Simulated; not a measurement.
# Al3GaN4 (Pm): V_Ga, q = +1, part 2 of 3

How does the lattice of Al3GaN4 (Pm) respond to V_Ga at charge +1, and which states lie at the filling edge? The model is a cell of 96 host atoms with 1 Ga taken out.

Plane-wave PAW DFT, PBEsol; relaxation and single points of a defect supercell at fixed charge in a uniform background.

So far: Set-up; Relaxation, PBEsol.

## (3) Single point on the relaxed structure

Level of this step: plane-wave PAW DFT, PBEsol; single point of a charged defect supercell on the structure relaxed with PBEsol.

Defect states can disperse in a cell of this size, so the energy is taken again at a 2×2×2 shifted mesh, on the relaxed structure. This run also reports how far each state near the gap is spread, and the spin density at the nuclei.

The sampling is now a 2×2×2 shifted mesh.

Input file qp1_M2.point/input.yaml:

```yaml
crystal:
  checkpoint: "../qp1_M2.relax.run"
  host: checkpoint
total_charge: 1
basis:
  ecutwfc: 420
  xc_grid: 2
hamiltonian:
  xc: pbesol
kpoints:
  mp_grid: { grid: [2, 2, 2], shift: [0.5, 0.5, 0.5] }
magnetization:
  spin_polarized: true
  initial_magnetization: 2
  spin_locking: { lock_magnetization: hard }
scf:
  occupations: { method: fermi_dirac, width: 0.01 }
  max_iter: 100
output:
  forces: true
  eigenvalues: true
  charged_corrections:
    epsilon: [4.99, 4.79, 4.8]
    static_epsilon: [9.98, 8.63, 8.67]
    defect_position: [0.74971, 0.666667, 0.333101]
  eigenstates: { localisation: true }
  populations: true
  efg: {}
checkpoint:
  read: "../qp1_M2.relax.run"
  write: "../qp1_M2.point.run"
  compress: false
  write_wavefunctions: false
  write_every: 100000
```

Started as:

```sh
$ dft run input.yaml --threads 4 --pin off --max-ram 14131MiB --backend cpu --events-out ev --progress --plain --runs-dir out
```

Numbers of over 12 decimals in the logs are rounded to 6 here.

What it wrote:

```text
[...]
crystal.checkpoint: the structure is that of <dir>, a `relax` run, at its step 6: its result, under pbesol at a charge of 1 e; 95 atoms read, 0 with a starting moment; crystal.structure_sha256 for this input is
[...]
Crystal: 95 atoms, lattice volume = 1026.364 Å³
Basis set: ecut = 420 eV, 20007 PW (Γ), exchange–correlation on 144×128×150 points (8 copies of the dense FFT grid, shifted against one another)
Bands: 341, of which v1, the nominal top of the filled ones, is band 245 counted from 1 (244 counted from 0)
Symmetry: 1 space group operations
[...]
k-points: 4 of 8 (time reversal used)
[...]
Stability of the state it starts from, as read at its close in the collinear treatment: not read negative (Ritz values of 1 − χ₀K, real part plus size of imaginary part, from 0.98 to 1.1, by its mixing steps under no symmetry); [...]
Starting moments: Σ|m| = 2 μB on 95 of 95 sites; this step starts from the density that it was given
[...]
iter 1 solved again at ethr=7.18e-7 eV; its pass at ethr=3.10e-3 eV (dr2=3.52e-3 eV) is discarded
[...]
SCF iter   8: F=-78344.762412 eV  HF=-78344.762412 eV  |F-HF|=2.86e-8  |Δ(HF+E_count)|=   6.46e-8  Δρ=1.14e-6 (↑1.14e-6 ↓1.02e-6)  dr2=5.21e-8  dr2_m=1.21e-9  M=2.000 μB ∫|m|=3.680 μB  ethr=2.04e-11  ⟨swp⟩=8.6  Hψ=9310  notcnv=0
SCF 1 converged in 8 iterations: F = -78344.762412 eV  dr2 = 5.21e-8
[...]
SCF converged after 8 iterations
[...]
Magnetization: 2.0000 μB (246.0000 up, 244.0000 down)
Absolute magnetization: 3.6915 μB (∫|ρ↑−ρ↓|, with the PAW one-centre terms)
[...]
Per-site moments (μB) at R_I (Å): [(2.2226686779209996e-5, 0.774803), (4.823733419187555e-5, 0.781110), (0.00010624, 0.781658), [... 92 left out ...]
Free energy (F): -78344.762412 eV
[...]
Internal energy: -78344.762412 eV  (E = F + TS)
E sigma→0 (E₀):  -78344.762412 eV
Entropy (-TS):   -0.000000 eV (-0.000 meV/atom)
Fermi energy:    7.403565 (↑ 7.521837, ↓ 7.400570) eV
[...]
--- Forces (eV/Å), atoms counted from 1 ---
  atom   1  Al    -0.00299200     0.00393959     0.00092462
  atom   2  Al    -0.01467753    -0.01106421    -0.00557629
  [... 34 atoms left out ...]
  atom  37  N     -0.01190305    -0.00194173    -0.00490307
  [... 14 atoms left out ...]
  atom  52  Ga     0.02124244    -0.00429147     0.04179770
  [... 13 atoms left out ...]
  atom  66  Al    -0.01395313    -0.02844976     0.01408884
  [... 1 atom left out ...]
  atom  68  Ga     0.00084583    -0.05565591    -0.01026415
  [... 2 atoms left out ...]
  atom  71  N      0.01844087     0.02133299     0.00503102
  [... 10 atoms left out ...]
  atom  82  Al    -0.01354544     0.01449971     0.02274251
  atom  83  Al    -0.00516094    -0.00766133    -0.02748859
  atom  84  N     -0.00708082    -0.00320336    -0.00574312
  [... 1 atom left out ...]
  atom  86  N     -0.00207820     0.01941278     0.01075519
  atom  87  N      0.00673416    -0.00617719    -0.01116561
  [... 8 atoms left out ...]
  max |Σ_I F_I| component: 6.34e-5 eV/Å
--- PAW observables at the nuclei: V_zz in 10²¹ V/m², potentials from the cell's mean, atoms counted from 1 ---
  [... 72 lines on atoms farther from the defect left out ...]
  atom  37  N  V_zz =    +1.963385   η = 0.0942   by run symmetry: allowed
            electrostatic potential = -516.133545 V   contact ρ = 1403.136322 e/Å³   contact ρ_s (e/Å³): all electrons +0.018425, valence +0.041871
  [... 28 lines on atoms farther from the defect left out ...]
  atom  52  Ga V_zz =    +3.675746   η = 0.5469   by run symmetry: allowed
[...]
atom  66  Al V_zz =    +1.138952   η = 0.1532   by run symmetry: allowed
[...]
atom  68  Ga V_zz =    +3.689688   η = 0.5542   by run symmetry: allowed
[...]
atom  71  N  V_zz =    +9.534184   η = 0.3010   by run symmetry: allowed
[...]
atom  82  Al V_zz =    +1.180511   η = 0.0911   by run symmetry: allowed
[...]
atom  83  Al V_zz =    +1.143488   η = 0.1150   by run symmetry: allowed
[...]
atom  84  N  V_zz =    +8.936624   η = 0.0092   by run symmetry: allowed
[...]
atom  86  N  V_zz =    +8.702872   η = 0.3436   by run symmetry: allowed
[...]
atom  87  N  V_zz =    +9.142523   η = 0.0295   by run symmetry: allowed
[...]
F Makov-Payne    = n/a  (the rows are of the electrons' constant alone; dft place-levels tells what screens the charge)
[...]
--- Band table (eV; the first three rows and the last of 8) ---
[...]
[... further k-points left out ...]
--- Löwdin populations: 95 sites ---
  site symbol       q [e]    m [muB]
     0     Al      1.9057    -0.0000
     1     Al      1.9033    -0.0003
  [... 34 atoms left out ...]
    36      N      5.9195     0.0240
  [... 14 atoms left out ...]
    51     Ga     12.2683    -0.0203
  [... 13 atoms left out ...]
    65     Al      1.9017    -0.0137
  [... 1 atom left out ...]
    67     Ga     12.2668     0.0184
  [... 2 atoms left out ...]
    70      N      5.6425    -0.6505
  [... 10 atoms left out ...]
    81     Al      1.9025    -0.0149
    82     Al      1.9120    -0.0141
    83      N      5.7240     0.7374
  [... 1 atom left out ...]
    85      N      5.6478     0.7315
    86      N      5.7270     0.7479
  [... 8 atoms left out ...]
  spilling = 0.005563 (of n_electrons = 490.000000)
```

Elapsed: 4.9 min, on 4 threads of Arm Neoverse V2, shared host; peak memory 6.6 GiB; 19 min of CPU time.

Reading the cycles: dr2 is the Hartree energy of the density residual (eV), the measure of convergence; HF is the Harris–Foulkes estimate of the energy, which meets the free energy F at convergence.

Under PBEsol at a 2×2×2 shifted mesh the largest force component on this structure is 0.06 eV/Å.

States next to the filling edge at the first k-point, on the run's own zero (eigenstates.tsv). The participation number counts the atoms that a state is spread over, of 95; bands count from 0.

| spin | band | energy (eV) | occupation | participation | largest share on | share |
| --- | --- | --- | --- | --- | --- | --- |
| down | 238 | 6.975 | 1.00 | 52.1 | N15 | 0.04 |
| down | 239 | 6.999 | 1.00 | 47.9 | N23 | 0.04 |
| down | 240 | 7.028 | 1.00 | 44.1 | N79 | 0.06 |
| down | 241 | 7.061 | 1.00 | 53.5 | N7 | 0.04 |
| down | 242 | 7.225 | 1.00 | 54.9 | N15 | 0.04 |
| down | 243 | 7.247 | 1.00 | 42.1 | N47 | 0.06 |
| down | 244 | 7.594 | 0.00 | 10.2 | N84 | 0.21 |
| down | 245 | 8.037 | 0.00 | 5.0 | N86 | 0.33 |
| down | 246 | 8.067 | 0.00 | 5.7 | N84 | 0.34 |
| down | 247 | 11.769 | 0.00 | 84.1 | Ga36 | 0.02 |
| down | 248 | 12.247 | 0.00 | 83.4 | Al50 | 0.02 |
| up | 240 | 6.940 | 1.00 | 51.8 | N79 | 0.04 |
| up | 241 | 7.006 | 1.00 | 46.6 | N63 | 0.05 |
| up | 242 | 7.022 | 1.00 | 54.2 | N7 | 0.04 |
| up | 243 | 7.061 | 1.00 | 59.0 | N7 | 0.03 |
| up | 244 | 7.224 | 1.00 | 37.8 | N31 | 0.06 |
| up | 245 | 7.235 | 1.00 | 57.2 | N15 | 0.03 |
| up | 246 | 7.804 | 0.00 | 2.8 | N71 | 0.59 |
| up | 247 | 11.745 | 0.00 | 84.4 | Ga36 | 0.02 |
| up | 248 | 12.243 | 0.00 | 83.2 | Al50 | 0.02 |
| up | 249 | 12.505 | 0.00 | 82.8 | Ga76 | 0.02 |
| up | 250 | 12.655 | 0.00 | 90.7 | Ga60 | 0.02 |

Under PBEsol at the first k-point of a 2×2×2 shifted mesh, the highest filled state is spin down, spread over 42 of 95 atoms, and the lowest empty one, 0.35 eV above it, is spin down, spread over 10 of 95 atoms.

Löwdin populations of the atoms near the centre, and their excess over far atoms of the same element, which can also hold differences between inequivalent host sites (the log counts sites from 0):

| atom | distance from the centre (Å) | electrons | excess |
| --- | --- | --- | --- |
| N71 | 2.12 | 5.643 | -0.284 |
| N86 | 2.13 | 5.648 | -0.279 |
| N87 | 2.16 | 5.727 | -0.200 |
| N84 | 2.17 | 5.724 | -0.203 |
| N37 | 3.07 | 5.919 | -0.008 |
| Al82 | 3.12 | 1.902 | -0.004 |
| Al83 | 3.12 | 1.912 | 0.006 |
| Al66 | 3.13 | 1.902 | -0.005 |

The largest moments in the atoms' spheres: N87 0.49, N84 0.49, N86 0.48, N71 -0.43, N94 0.05, N23 0.05 μB.

Isotropic hyperfine couplings from the contact spin densities (Fermi contact term with core polarisation, no dipolar part), the largest:

| atom | isotope | distance from the centre (Å) | contact spin density (e/Å³) | A (MHz) |
| --- | --- | --- | --- | --- |
| Ga52 | 69Ga | 3.13 | -0.569 | -45.4 |
| Ga68 | 69Ga | 3.13 | 0.506 | 40.4 |
| Al81 | 27Al | 3.15 | -0.158 | -13.7 |
| Ga36 | 69Ga | 5.03 | 0.169 | 13.5 |
| Al65 | 27Al | 3.15 | -0.151 | -13.1 |
| Al82 | 27Al | 3.12 | -0.148 | -12.8 |
| Al83 | 27Al | 3.12 | -0.143 | -12.4 |
| Al66 | 27Al | 3.13 | -0.143 | -12.4 |
| Al88 | 27Al | 3.16 | -0.141 | -12.2 |
| Al35 | 27Al | 3.15 | -0.128 | -11.1 |

[end of part 2 of 3]

[Logs are printed without paths, hosts, clocks, repeated set-up lines and the standing remarks that a program may print on its own settings, such as how far it seeks lower states.]

[Hosts, paths, dates, database ids (printed as entryN), source tags and the programs' standing remarks are cut or masked in the printed files.]

[A defect's name tells the site on which it was built; relaxed atoms can leave that site.]

[For some hosts the program warned that the k-mesh of the response run may be too coarse for force constants and the static dielectric constant; such warnings are not shown here.]
